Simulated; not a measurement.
## O_i (4-fold void) in SnO2 (P4_2/mnm), charge −2

How does the lattice of SnO2 (P4_2/mnm) respond to O_i (4-fold void) at charge −2, and which states lie at the filling edge? The model is a cell of 72 host atoms with 1 O put in.

Calculated with an electronic-structure code; plane-wave PAW DFT, PBEsol; relaxation and single points of a defect supercell at fixed charge in a uniform background.

## Step 1: The starting structure

The cell holds 73 atoms: 24 Sn and 49 O. Its edges and angles: a = 9.537 Å, b = 9.538 Å, c = 9.634 Å, α = 90.0°, β = 90.0°, γ = 90.0°. It derives from SnO2 (space group P4_2/mnm). Nearest the centre at fractional (0.250, 0.000, 0.727): O73 at 0.00 Å, O15 at 1.82 Å, O36 at 1.82 Å, O35 at 2.01 Å, O16 at 2.01 Å, Sn14 at 2.45 Å, Sn50 at 2.45 Å, Sn31 at 2.60 Å. The cell carries charge −2.

Structure file:

```xyz
73
Lattice="9.5366 0.0000 0.0000 0.0000 9.5379 0.0000 0.0000 0.0000 9.6341" Properties=species:S:1:pos:R:3 pbc="T T T"
Sn    2.3841    2.3845    1.6057
Sn    0.0000    0.0000    0.0000
O     1.4603    1.4609    0.0000
O     3.8444    0.9235    1.6057
O     0.9239    3.8454    1.6057
O     3.3080    3.3080    0.0000
Sn    2.3841    2.3845    4.8171
Sn    0.0000    0.0000    3.2114
O     1.4603    1.4609    3.2114
O     3.8444    0.9235    4.8171
O     0.9239    3.8454    4.8171
O     3.3080    3.3080    3.2114
Sn    2.3841    2.3845    8.0284
Sn    0.0000    0.0000    6.4228
O     1.4603    1.4609    6.4228
O     3.8444    0.9235    8.0284
O     0.9239    3.8454    8.0284
O     3.3080    3.3080    6.4228
Sn    2.3841    7.1534    1.6057
Sn    0.0000    4.7689    0.0000
O     1.4603    6.2299    0.0000
O     3.8444    5.6925    1.6057
O     0.9239    8.6143    1.6057
O     3.3080    8.0770    0.0000
Sn    2.3841    7.1534    4.8171
Sn    0.0000    4.7689    3.2114
O     1.4603    6.2299    3.2114
O     3.8444    5.6925    4.8171
O     0.9239    8.6143    4.8171
O     3.3080    8.0770    3.2114
Sn    2.3841    7.1534    8.0284
Sn    0.0000    4.7689    6.4228
O     1.4603    6.2299    6.4228
O     3.8444    5.6925    8.0284
O     0.9239    8.6143    8.0284
O     3.3080    8.0770    6.4228
Sn    7.1524    2.3845    1.6057
Sn    4.7683    0.0000    0.0000
O     6.2286    1.4609    0.0000
O     8.6127    0.9235    1.6057
O     5.6921    3.8454    1.6057
O     8.0763    3.3080    0.0000
Sn    7.1524    2.3845    4.8171
Sn    4.7683    0.0000    3.2114
O     6.2286    1.4609    3.2114
O     8.6127    0.9235    4.8171
O     5.6921    3.8454    4.8171
O     8.0763    3.3080    3.2114
Sn    7.1524    2.3845    8.0284
Sn    4.7683    0.0000    6.4228
O     6.2286    1.4609    6.4228
O     8.6127    0.9235    8.0284
O     5.6921    3.8454    8.0284
O     8.0763    3.3080    6.4228
Sn    7.1524    7.1534    1.6057
Sn    4.7683    4.7689    0.0000
O     6.2286    6.2299    0.0000
O     8.6127    5.6925    1.6057
O     5.6921    8.6143    1.6057
O     8.0763    8.0770    0.0000
Sn    7.1524    7.1534    4.8171
Sn    4.7683    4.7689    3.2114
O     6.2286    6.2299    3.2114
O     8.6127    5.6925    4.8171
O     5.6921    8.6143    4.8171
O     8.0763    8.0770    3.2114
Sn    7.1524    7.1534    8.0284
Sn    4.7683    4.7689    6.4228
O     6.2286    6.2299    6.4228
O     8.6127    5.6925    8.0284
O     5.6921    8.6143    8.0284
O     8.0763    8.0770    6.4228
O     2.3841    0.0000    7.0045
```

Screening for the image-charge correction: ε∞ = (4.60, 4.60, 4.91), ε0 = (13.48, 13.48, 10.41), from a response run on this crystal (DFPT, PBEsol) at that run's own cell.

The cell's shortest repeat is 9.5 Å.

The run is spin-polarised, with the moment locked to 2 μB.

## Step 2: Relaxing the atoms, PBEsol

Each atom starts 0.05 Å or so off its site in a random direction: a symmetric start keeps its symmetry, and would miss off-centre moves and Jahn–Teller distortions. Forces are taken at one point at (¼, ¼, ¼). The cell holds 2 electrons more than the neutral one, with a uniform background that keeps it neutral on the whole. The moment is locked at 2 μB to get this spin state; other moments, where tried, are runs of their own.

qm2_M2.relax/input.yaml reads:

```yaml
crystal:
  lattice:
    - [4.76829321, 0.0, 0.0]
    - [0.0, 4.76893569, 0.0]
    - [0.0, 0.0, 3.21137958]
  atoms:
    - { symbol: Sn, position: [0.5, 0.5, 0.5] }
    - { symbol: Sn, position: [0.0, 0.0, 0.0] }
    - { symbol: O, position: [0.3062512, 0.30634092, 0.0] }
    - { symbol: O, position: [0.8062512, 0.19365908, 0.5] }
    - { symbol: O, position: [0.1937488, 0.80634092, 0.5] }
    - { symbol: O, position: [0.6937488, 0.69365908, 0.0] }
  supercell: [2, 2, 3]
  defects: [{ interstitial: { symbol: O, position: [0.25, 0.0, 0.727055] } }]
total_charge: -2
basis:
  ecutwfc: 420
  xc_grid: 2
hamiltonian:
  xc: pbesol
  pseudopotentials: { kind: paw, paw: { folder: soft_1 }, xc_functional: pbe }
kpoints:
  mp_grid: { grid: [1, 1, 1], shift: [0.25, 0.25, 0.25] }
magnetization:
  spin_polarized: true
  initial_magnetization: 2
  spin_locking: { lock_magnetization: hard }
scf:
  occupations: { method: fixed }
  max_iter: 60
output:
  forces: true
  charged_corrections: { epsilon: [4.6, 4.6, 4.91], static_epsilon: [13.48, 13.48, 10.41] }
relax:
  f_tol: 0.02
  max_steps: 80
  random_displacement: { amplitude: 0.05, seed: 638 }
checkpoint:
  write: "../qm2_M2.relax.run"
  compress: false
  write_wavefunctions: true
  write_every: 100000
```

On the command line:

```
> dft run input.yaml --threads 4 --pin off --max-ram 15073MiB --backend cpu --events-out ev --progress --plain --runs-dir out
```

Numbers of over 12 decimals in the logs are rounded to 6 here.

Output:

```text
[... repeated set-up lines and file paths are left out, and long positions are rounded to six places ...]
Engine: dft, aarch64-unknown-linux-gnu
Pseudopotentials: kind: paw
Pseudopotential: Sn, paw, valence charge 14, recommended cutoff 420 eV (normal), soft_1/Sn.paw
Pseudopotential: O, paw, valence charge 6, recommended cutoff 420 eV (normal), soft_1/O.paw
Functional definition: PBEsol
  exchange = pbesol_x
  correlation = pbesol_c
Crystal: 73 atoms, lattice volume = 876.309 Å³
Basis set: ecut = 420 eV, 17113 PW (Γ), exchange–correlation on 128×128×144 points (8 copies of the dense FFT grid, shifted against one another)
Bands: 390, of which v1, the nominal top of the filled ones, is band 316 counted from 1 (315 counted from 0)
Symmetry: 1 space group operations
k-points: 1
Non-local potential: Sn, projectors of the file, l = 0: 2, l = 1: 2, l = 2: 2, l = 3: 1
Non-local potential: O, projectors of the file, l = 0: 2, l = 1: 2, l = 2: 1
PAW form: soft (Blöchl's): semilocal exchange-correlation on the pseudo side does not see the compensation charge
PAW frozen core: Sn, regenerated for the run's functional, and the local potential with it (the file was generated under x = pbe(κ = 0.804, μ = 0.219515), c = pbe(β = 0.066725))
PAW frozen core: O, regenerated for the run's functional, and the local potential with it (the file was generated under x = pbe(κ = 0.804, μ = 0.219515), c = pbe(β = 0.066725))
PAW one-centre angular grid: Sn, 590 points (default); XC on 64 Gauss nodes
PAW one-centre angular grid: O, 110 points (default); XC on 64 Gauss nodes
Initial density: superposition of atomic densities (chi_scale 0.1, normalization cell, long waves kept (reshape's long-wave potential 0.24 eV rms))
Starting moments: Σ|m| = 2 μB on 73 of 73 sites
Initial wavefunctions: pseudopotential atomic-orbital guess
Functional: x = pbesol(κ = 0.804, μ = 0.123457), c = pbesol(β = 0.046)
SCF iter   1: F=—  HF=-170253.656109 eV  |F-HF|=—  |Δ(HF+E_count)|=         —  Δρ=4.38e-2 (↑3.82e-2 ↓4.38e-2)  dr2=7.98e1  dr2_m=2.54e-1  M=2.000 μB ∫|m|=2.016 μB  β_m=0.30  ethr=3.10e-3  ⟨swp⟩=4.0  Hψ=2520  notcnv=0  defer=140
preconditioner: auto → Resta (q_TF=auto, 2.584 Å⁻¹)  ε∞=3.5  [insulator: Δε(μ)=0.089 eV  Ē_g=19.768 eV  n_scr=250 (ndim 8)  ℏωp=31.5 eV  f_vac=0.000  ε∞_Penn≈3.5]
spin=Collinear: Resta preconditioning applied to the charge; magnetization (m = ρ↑ − ρ↓) channel mixes plain (no charge-response kernel on spin).
SCF iter   2: F=—  HF=-170250.810116 eV  |F-HF|=—  |Δ(HF+E_count)|=    2.85e0  Δρ=3.46e-2 (↑3.46e-2 ↓2.96e-2)  dr2=3.01e1  dr2_m=5.49e-1  M=2.000 μB ∫|m|=2.021 μB  β_m=0.29  ethr=3.10e-3  ⟨swp⟩=3.5  Hψ=1491  notcnv=0  defer=142
SCF iter   3: F=—  HF=-170246.767332 eV  |F-HF|=—  |Δ(HF+E_count)|=    4.04e0  Δρ=2.16e-2 (↑2.16e-2 ↓1.88e-2)  dr2=8.52e0  dr2_m=4.60e-1  M=2.000 μB ∫|m|=2.024 μB  β_m=0.41  ethr=3.10e-3  ⟨swp⟩=2.5  Hψ=1152  notcnv=0  defer=139
SCF iter   4: F=—  HF=-170247.801012 eV  |F-HF|=—  |Δ(HF+E_count)|=    1.03e0  Δρ=2.41e-2 (↑1.92e-2 ↓2.41e-2)  dr2=2.66e1  dr2_m=5.53e-1  M=2.000 μB ∫|m|=2.100 μB  β_m=0.32  ethr=1.35e-3  ⟨swp⟩=3.0  Hψ=1156  notcnv=0  defer=140  recentre
SCF iter   5: F=—  HF=-170246.525796 eV  |F-HF|=—  |Δ(HF+E_count)|=    1.28e0  Δρ=1.52e-2 (↑1.49e-2 ↓1.52e-2)  dr2=3.52e0  dr2_m=6.46e-1  M=2.000 μB ∫|m|=2.056 μB  β_m=0.39  ethr=1.35e-3  ⟨swp⟩=2.5  Hψ=1150  notcnv=0  defer=141
SCF iter   6: F=—  HF=-170246.496917 eV  |F-HF|=—  |Δ(HF+E_count)|=   2.89e-2  Δρ=7.74e-3 (↑7.74e-3 ↓6.27e-3)  dr2=1.91e0  dr2_m=9.42e-2  M=2.000 μB ∫|m|=2.060 μB  β_m=0.39  ethr=5.56e-4  ⟨swp⟩=2.5  Hψ=1362  notcnv=0  defer=144
SCF iter   7: F=—  HF=-170246.372464 eV  |F-HF|=—  |Δ(HF+E_count)|=   1.24e-1  Δρ=4.48e-3 (↑4.48e-3 ↓3.56e-3)  dr2=1.75e-1  dr2_m=5.87e-2  M=2.000 μB ∫|m|=2.095 μB  β_m=0.70  ethr=3.02e-4  ⟨swp⟩=2.5  Hψ=903  notcnv=0  defer=143
SCF iter   8: F=—  HF=-170246.370303 eV  |F-HF|=—  |Δ(HF+E_count)|=   2.16e-3  Δρ=2.31e-3 (↑1.34e-3 ↓2.31e-3)  dr2=6.32e-2  dr2_m=1.20e-2  M=2.000 μB ∫|m|=2.096 μB  β_m=0.62  ethr=2.77e-5  ⟨swp⟩=3.0  Hψ=1263  notcnv=0  defer=144
SCF iter   9: F=—  HF=-170246.364036 eV  |F-HF|=—  |Δ(HF+E_count)|=   6.27e-3  Δρ=8.61e-4 (↑8.01e-4 ↓8.61e-4)  dr2=5.86e-3  dr2_m=3.48e-3  M=2.000 μB ∫|m|=2.099 μB  β_m=0.65  ethr=9.99e-6  ⟨swp⟩=2.5  Hψ=1110  notcnv=0  defer=144
SCF iter  10: F=—  HF=-170246.365184 eV  |F-HF|=—  |Δ(HF+E_count)|=   1.15e-3  Δρ=7.04e-4 (↑5.64e-4 ↓7.04e-4)  dr2=2.38e-3  dr2_m=2.34e-3  M=2.000 μB ∫|m|=2.099 μB  β_m=0.73  ethr=9.28e-7  ⟨swp⟩=3.0  Hψ=1159  notcnv=0  defer=144
SCF iter  11: F=—  HF=-170246.366229 eV  |F-HF|=—  |Δ(HF+E_count)|=   1.04e-3  Δρ=1.83e-4 (↑1.83e-4 ↓1.66e-4)  dr2=8.49e-4  dr2_m=8.43e-5  M=2.000 μB ∫|m|=2.102 μB  β_m=0.66  ethr=3.76e-7  ⟨swp⟩=2.5  Hψ=1228  notcnv=0  defer=144
SCF iter  12: F=—  HF=-170246.366133 eV  |F-HF|=—  |Δ(HF+E_count)|=   9.63e-5  Δρ=7.43e-5 (↑4.86e-5 ↓7.43e-5)  dr2=1.19e-4  dr2_m=6.58e-6  M=2.000 μB ∫|m|=2.103 μB  β_m=0.73  ethr=1.34e-7  ⟨swp⟩=2.0  Hψ=1154  notcnv=0  defer=144
SCF iter  13: F=—  HF=-170246.366140 eV  |F-HF|=—  |Δ(HF+E_count)|=   7.98e-6  Δρ=5.08e-5 (↑2.20e-5 ↓5.08e-5)  dr2=3.24e-5  dr2_m=3.67e-6  M=2.000 μB ∫|m|=2.103 μB  β_m=0.68  ethr=1.88e-8  ⟨swp⟩=2.0  Hψ=985  notcnv=0  defer=144
SCF iter  14: F=—  HF=-170246.366139 eV  |F-HF|=—  |Δ(HF+E_count)|=   1.96e-6  Δρ=2.26e-5 (↑1.16e-5 ↓2.26e-5)  dr2=2.48e-6  dr2_m=1.40e-6  M=2.000 μB ∫|m|=2.103 μB  β_m=0.84  ethr=1.58e-9  ⟨swp⟩=4.0  Hψ=2329  notcnv=0
SCF iter  15: F=-170246.366138 eV  HF=-170246.366139 eV  |F-HF|=1.09e-6  |Δ(HF+E_count)|=   8.26e-7  Δρ=1.31e-5 (↑6.82e-6 ↓1.31e-5)  dr2=1.61e-6  dr2_m=3.37e-7  M=2.000 μB ∫|m|=2.103 μB  ethr=3.92e-10  ⟨swp⟩=3.5  Hψ=1765  notcnv=0
SCF 1 converged in 15 iterations: F = -170246.366138 eV  dr2 = 1.61e-6
  greatest PAW one-centre occupation: 0.997 electrons in one spin orbital (limit 2), on the Sn atom at site 13 (counted from 0), in its partial waves of l = 2
relax step   1: F+E_penalty+E_count = -170246.36613825 eV  Δ(F+E_penalty+E_count) = +0.000e0 eV  max|allowed force component| = 3.845e0 eV/Å  Δτ_max = 0.0000 Å  (15 SCF iters, dr2 threshold 1.00e-5 eV, accepted)
[... the SCF cycles and remarks between the steps are left out from here to the last step ...]
relax step   2: F+E_penalty+E_count = -170249.87800027 eV  Δ(F+E_penalty+E_count) = -3.512e0 eV  max|allowed force component| = 1.624e0 eV/Å  Δτ_max = 0.1942 Å  (8 SCF iters, dr2 threshold 1.00e-4 eV, accepted)
relax step   3: F+E_penalty+E_count = -170251.28081311 eV  Δ(F+E_penalty+E_count) = -1.403e0 eV  max|allowed force component| = 1.368e0 eV/Å  Δτ_max = 0.1950 Å  (9 SCF iters, dr2 threshold 1.00e-4 eV, accepted)
relax step   4: F+E_penalty+E_count = -170251.69144091 eV  Δ(F+E_penalty+E_count) = -4.106e-1 eV  max|allowed force component| = 7.824e-1 eV/Å  Δτ_max = 0.1955 Å  (8 SCF iters, dr2 threshold 1.00e-4 eV, accepted)
relax step   5: F+E_penalty+E_count = -170251.95621390 eV  Δ(F+E_penalty+E_count) = -2.648e-1 eV  max|allowed force component| = 6.523e-1 eV/Å  Δτ_max = 0.2000 Å  (7 SCF iters, dr2 threshold 1.00e-4 eV, accepted)
relax step   6: F+E_penalty+E_count = -170252.03440247 eV  Δ(F+E_penalty+E_count) = -7.819e-2 eV  max|allowed force component| = 3.646e-1 eV/Å  Δτ_max = 0.0862 Å  (6 SCF iters, dr2 threshold 1.00e-4 eV, accepted)
relax step   7: F+E_penalty+E_count = -170252.19030301 eV  Δ(F+E_penalty+E_count) = -1.559e-1 eV  max|allowed force component| = 4.082e-1 eV/Å  Δτ_max = 0.2000 Å  (8 SCF iters, dr2 threshold 4.15e-5 eV, accepted)
relax step   8: F+E_penalty+E_count = -170252.16155142 eV  Δ(F+E_penalty+E_count) = +2.875e-2 eV  max|allowed force component| = 1.642e0 eV/Å  Δτ_max = 0.1951 Å  (7 SCF iters, dr2 threshold 5.21e-5 eV, rejected (line search))
relax step   9: F+E_penalty+E_count = -170252.26658235 eV  Δ(F+E_penalty+E_count) = -7.628e-2 eV  max|allowed force component| = 2.546e-1 eV/Å  Δτ_max = 0.0976 Å  (10 SCF iters, accepted)
relax step  10: F+E_penalty+E_count = -170252.30840209 eV  Δ(F+E_penalty+E_count) = -4.182e-2 eV  max|allowed force component| = 9.172e-2 eV/Å  Δτ_max = 0.1000 Å  (6 SCF iters, dr2 threshold 2.52e-5 eV, accepted)
relax step  11: F+E_penalty+E_count = -170252.32067849 eV  Δ(F+E_penalty+E_count) = -1.228e-2 eV  max|allowed force component| = 7.666e-2 eV/Å  Δτ_max = 0.1124 Å  (9 SCF iters, dr2 threshold 1.09e-6 eV, accepted)
relax step  12: F+E_penalty+E_count = -170252.31294424 eV  Δ(F+E_penalty+E_count) = +7.734e-3 eV  max|allowed force component| = 1.637e-1 eV/Å  Δτ_max = 0.0928 Å  (8 SCF iters, dr2 threshold 7.63e-7 eV, rejected (line search))
relax step  13: F+E_penalty+E_count = -170252.32257264 eV  Δ(F+E_penalty+E_count) = -1.894e-3 eV  max|allowed force component| = 9.764e-2 eV/Å  Δτ_max = 0.0452 Å  (9 SCF iters, accepted)
relax step  14: F+E_penalty+E_count = -170252.32418576 eV  Δ(F+E_penalty+E_count) = -1.613e-3 eV  max|allowed force component| = 1.417e-2 eV/Å  Δτ_max = 0.0194 Å  (6 SCF iters, dr2 threshold 6.66e-6 eV, accepted)
iter 1 solved again at ethr=8.76e-11 eV; its pass at ethr=3.10e-3 eV (dr2=5.54e-7 eV) is discarded
SCF iter   1: F=—  HF=-170252.324186 eV  |F-HF|=—  |Δ(HF+E_count)|=         —  Δρ=4.52e-6 (↑4.52e-6 ↓4.46e-6)  dr2=5.55e-7  dr2_m=2.92e-8  M=2.000 μB ∫|m|=2.103 μB  β_m=0.30  ethr=8.76e-11  ⟨swp⟩=1.0  Hψ=1952  notcnv=0  defer=139
SCF iter   2: F=—  HF=-170252.324186 eV  |F-HF|=—  |Δ(HF+E_count)|=  6.98e-10  Δρ=3.07e-6 (↑2.98e-6 ↓3.07e-6)  dr2=2.51e-7  dr2_m=1.88e-8  M=2.000 μB ∫|m|=2.103 μB  β_m=0.56  ethr=8.76e-11  ⟨swp⟩=2.0  Hψ=652  notcnv=0  defer=139
SCF iter   3: F=-170252.324186 eV  HF=-170252.324186 eV  |F-HF|=4.07e-10  |Δ(HF+E_count)|=   6.20e-8  Δρ=1.29e-6 (↑1.29e-6 ↓1.17e-6)  dr2=5.03e-8  dr2_m=1.80e-9  M=2.000 μB ∫|m|=2.103 μB  ethr=1.58e-11  ⟨swp⟩=2.0  Hψ=2132  notcnv=0
SCF 15 converged in 3 iterations: F = -170252.324186 eV  dr2 = 5.03e-8
relax step  15: F+E_penalty+E_count = -170252.32418592 eV  Δ(F+E_penalty+E_count) = -1.651e-7 eV  max|allowed force component| = 1.415e-2 eV/Å  Δτ_max = 0.0000 Å  (3 SCF iters, accepted)
NSCF: frozen V_eff on 1 k-points
the band table was solved once a step of the walk had ended and its energy, with any forces and stress, was formed, with the checks that follow a solve (3357 applications of the Hamiltonian). They found nothing against the state; [...]
SCF converged after 3 iterations
Magnetization: 2.0000 μB (317.0000 up, 315.0000 down)
Absolute magnetization: 2.0906 μB (∫|ρ↑−ρ↓|, with the PAW one-centre terms)
Spin contamination: 0.0053 ħ² per cell (⟨S²⟩ above its minimum at these occupations)
Per-site moments (μB) at R_I (Å): [(0.00759437, 0.847033), (0.00543753, 0.833324), (0.010546, 0.854877), [... 70 left out ...]
Free energy (F): -170252.324186 eV
Harris-Foulkes:  -170252.324186 eV  (|F-HF|=4.07e-10)
Internal energy: -170252.324186 eV  (E = F + TS)
E sigma→0 (E₀):  -170252.324186 eV
Fermi energy:    11.296474 (↑ 11.296474, ↓ 9.352845) eV
--- Per-component energies (eV) ---
  E_band       = -1496.563586
  E_kinetic    = 12388.902579
  E_local      = -38261.053219  (includes V_loc(G=0)·N_el)
  E_nonlocal   = 6132.053027
  E_hartree    = 17332.070720
  E_xc         = -6458.116689
  E_vxc        = -6386.502448  (∫ρ·V_xc dr)
  E_paw        = -110906.051604  (= ΣΔE_a)
  E_vpaw       = -10034.154163  (= ΣTr[D̂ρ^β])
  E_aug_tail   = 0.047199  (compensation charges beyond the density's cutoff)
  E_ewald      = -50488.741455
  E_core_change = 8.565257  (= ΣΔE_core)
  E_smearing   = -0.000000  (= −TS)
  E_closure    = 0.000000  (closes the sum)
  E_deformation_potential = -35.264082  (in the stress; not in F)
  Σ components = -170252.324186   (vs F -170252.324186, Δ=0.00e0)
--- Forces (eV/Å), atoms counted from 1 ---
  atom   1  Sn     0.00145022    -0.00012234     0.00483836
  atom   2  Sn     0.00003022     0.00063371     0.00850637
  [... 10 atoms left out ...]
  atom  13  Sn     0.00635882     0.00264784     0.00214993
  atom  14  Sn    -0.01188485     0.00157078    -0.00886073
  atom  15  O     -0.00081850    -0.00630843     0.00219129
  atom  16  O     -0.00461578    -0.00584855    -0.00736127
  [... 12 atoms left out ...]
  atom  29  O     -0.00111594    -0.00123805     0.00307465
  [... 1 atom left out ...]
  atom  31  Sn    -0.00459892    -0.01126230     0.00056897
  [... 3 atoms left out ...]
  atom  35  O      0.01415355    -0.00354709    -0.01001053
  atom  36  O      0.00506439    -0.00248304    -0.00080922
  [... 13 atoms left out ...]
  atom  50  Sn     0.00694347     0.00127906    -0.00259812
  [... 22 atoms left out ...]
  atom  73  O     -0.00504898     0.00433199     0.00371453
  max |Σ_I F_I| component: 3.49e-5 eV/Å
--- Charged-cell corrections in eV (Makov–Payne, q = -2.000 e, ε = [13.480, 13.480, 10.410]) ---
  F (periodic)     = -170252.324186  (uncorrected; the corrections below are reported, never added to it)
  E_corr1          = +0.685827  (monopole, q²α_M/2ε̄L, of the cell on which ε is isotropic)
  F Makov-Payne    = -170251.638359  (F + E_corr1; no measured alignment; for a localised charge, not one spread in a band: unchecked)
  no potential alignment in this run, which stands beside a crystal: run the host's input off dft write-host-input, and read the two finished runs by dft place-levels (neither reads a slab, a wire or a sheet, whose cell leaves a vacuum)
--- Band table (eV) ---
  k-point 0 ↑: bands = ["-11.7190", "-11.6931", "-11.6667", "-11.6286", [... 382 left out ...] "20.0014", "20.0614", "20.1308", "20.2173"]
  k-point 0 ↓: bands = ["-11.7101", "-11.6847", "-11.6582", "-11.6185", [... 382 left out ...] "20.0288", "20.0905", "20.1629", "20.2481"]
--- Relaxed structure (15 steps of the walk, 13 accepted, 0 SCFs on fresh bases) ---
  F+E_penalty+E_count = -170252.32418592 eV   max|allowed force component| = 1.415e-2 eV/Å
  atoms:
    - { symbol: Sn, position: [0.245619, 0.248894, 0.167246] }
    - { symbol: Sn, position: [-0.008428, 0.003834, 0.003703] }
    [... 10 atoms left out ...]
    - { symbol: Sn, position: [0.251262, 0.253016, 0.834867] }
    - { symbol: Sn, position: [0.004248, -0.001239, 0.671446] }
    - { symbol: O, position: [0.145418, 0.163045, 0.669163] }
    - { symbol: O, position: [0.420085, 0.119627, 0.840267] }
    [... 12 atoms left out ...]
    - { symbol: O, position: [0.095942, 0.901591, 0.500668] }
    [... 1 atom left out ...]
    - { symbol: Sn, position: [0.246740, 0.757208, 0.835345] }
    [... 3 atoms left out ...]
    - { symbol: O, position: [0.069315, 0.888935, 0.845247] }
    - { symbol: O, position: [0.419351, 0.787578, 0.624439] }
    [... 13 atoms left out ...]
    - { symbol: Sn, position: [0.490838, -0.004158, 0.668203] }
    [... 22 atoms left out ...]
    - { symbol: O, position: [0.282533, -0.072413, 0.714274] }
```

It took 8.6 min on 4 threads of Arm Neoverse V2, shared host; peak memory 3.7 GiB.

Relaxation path:

| step | energy less that of the first step (eV) | largest force component (eV/Å) |
| --- | --- | --- |
| 1 | 0.0000 | 3.8448 |
| 2 | -3.5119 | 1.6244 |
| 3 | -4.9147 | 1.3681 |
| 4 | -5.3253 | 0.7824 |
| 5 | -5.5901 | 0.6523 |
| 6 | -5.6683 | 0.3646 |
| 7 | -5.8242 | 0.4082 |
| 8 | -5.7954 | 1.6424 |
| 9 | -5.9004 | 0.2546 |
| 10 | -5.9423 | 0.0917 |
| 11 | -5.9545 | 0.0767 |
| 12 | -5.9468 | 0.1637 |
| 13 | -5.9564 | 0.0976 |
| 14 | -5.9580 | 0.0142 |
| 15 | -5.9580 | 0.0142 |

Relaxation steps 8, 12 were tried and not accepted.

The atoms that moved most (Å, from the sites as typed, ahead of the random displacement, the mean shift of all atoms taken out):

| atom | dx | dy | dz | length |
| --- | --- | --- | --- | --- |
| O36 | 0.695 | -0.569 | -0.412 | 0.988 |
| O73 | 0.315 | -0.695 | -0.128 | 0.773 |
| O35 | -0.259 | -0.140 | 0.110 | 0.314 |
| O28 | -0.159 | -0.218 | -0.092 | 0.285 |
| O16 | 0.166 | 0.214 | 0.062 | 0.277 |
| O65 | 0.162 | 0.185 | -0.040 | 0.249 |
| O15 | -0.069 | 0.090 | 0.019 | 0.115 |
| O60 | -0.092 | 0.047 | 0.047 | 0.113 |

The largest force component ends at 0.0142 eV/Å, within the tolerance of 0.02 eV/Å. The energy fell by 5.96 eV, counted from the randomly displaced start.

Neighbours of O73 at the end:

| atom | distance (Å) |
| --- | --- |
| Sn31 | 2.029 |
| O36 | 2.058 |
| Sn50 | 2.137 |
| O35 | 2.421 |
| O16 | 2.559 |
| O15 | 2.635 |
| Sn25 | 2.690 |
| O29 | 2.732 |
| Sn14 | 2.770 |

[end of part 1 of 2]

[Logs are printed without paths, hosts, clocks, repeated set-up lines and the standing remarks that a program may print on its own settings, such as how far it seeks lower states.]

[Hosts, paths, dates, database ids (printed as entryN), source tags and the programs' standing remarks are cut or masked in the printed files.]

[A defect's name tells the site on which it was built; relaxed atoms can leave that site.]

[For some hosts the program warned that the k-mesh of the response run may be too coarse for force constants and the static dielectric constant; such warnings are not shown here.]
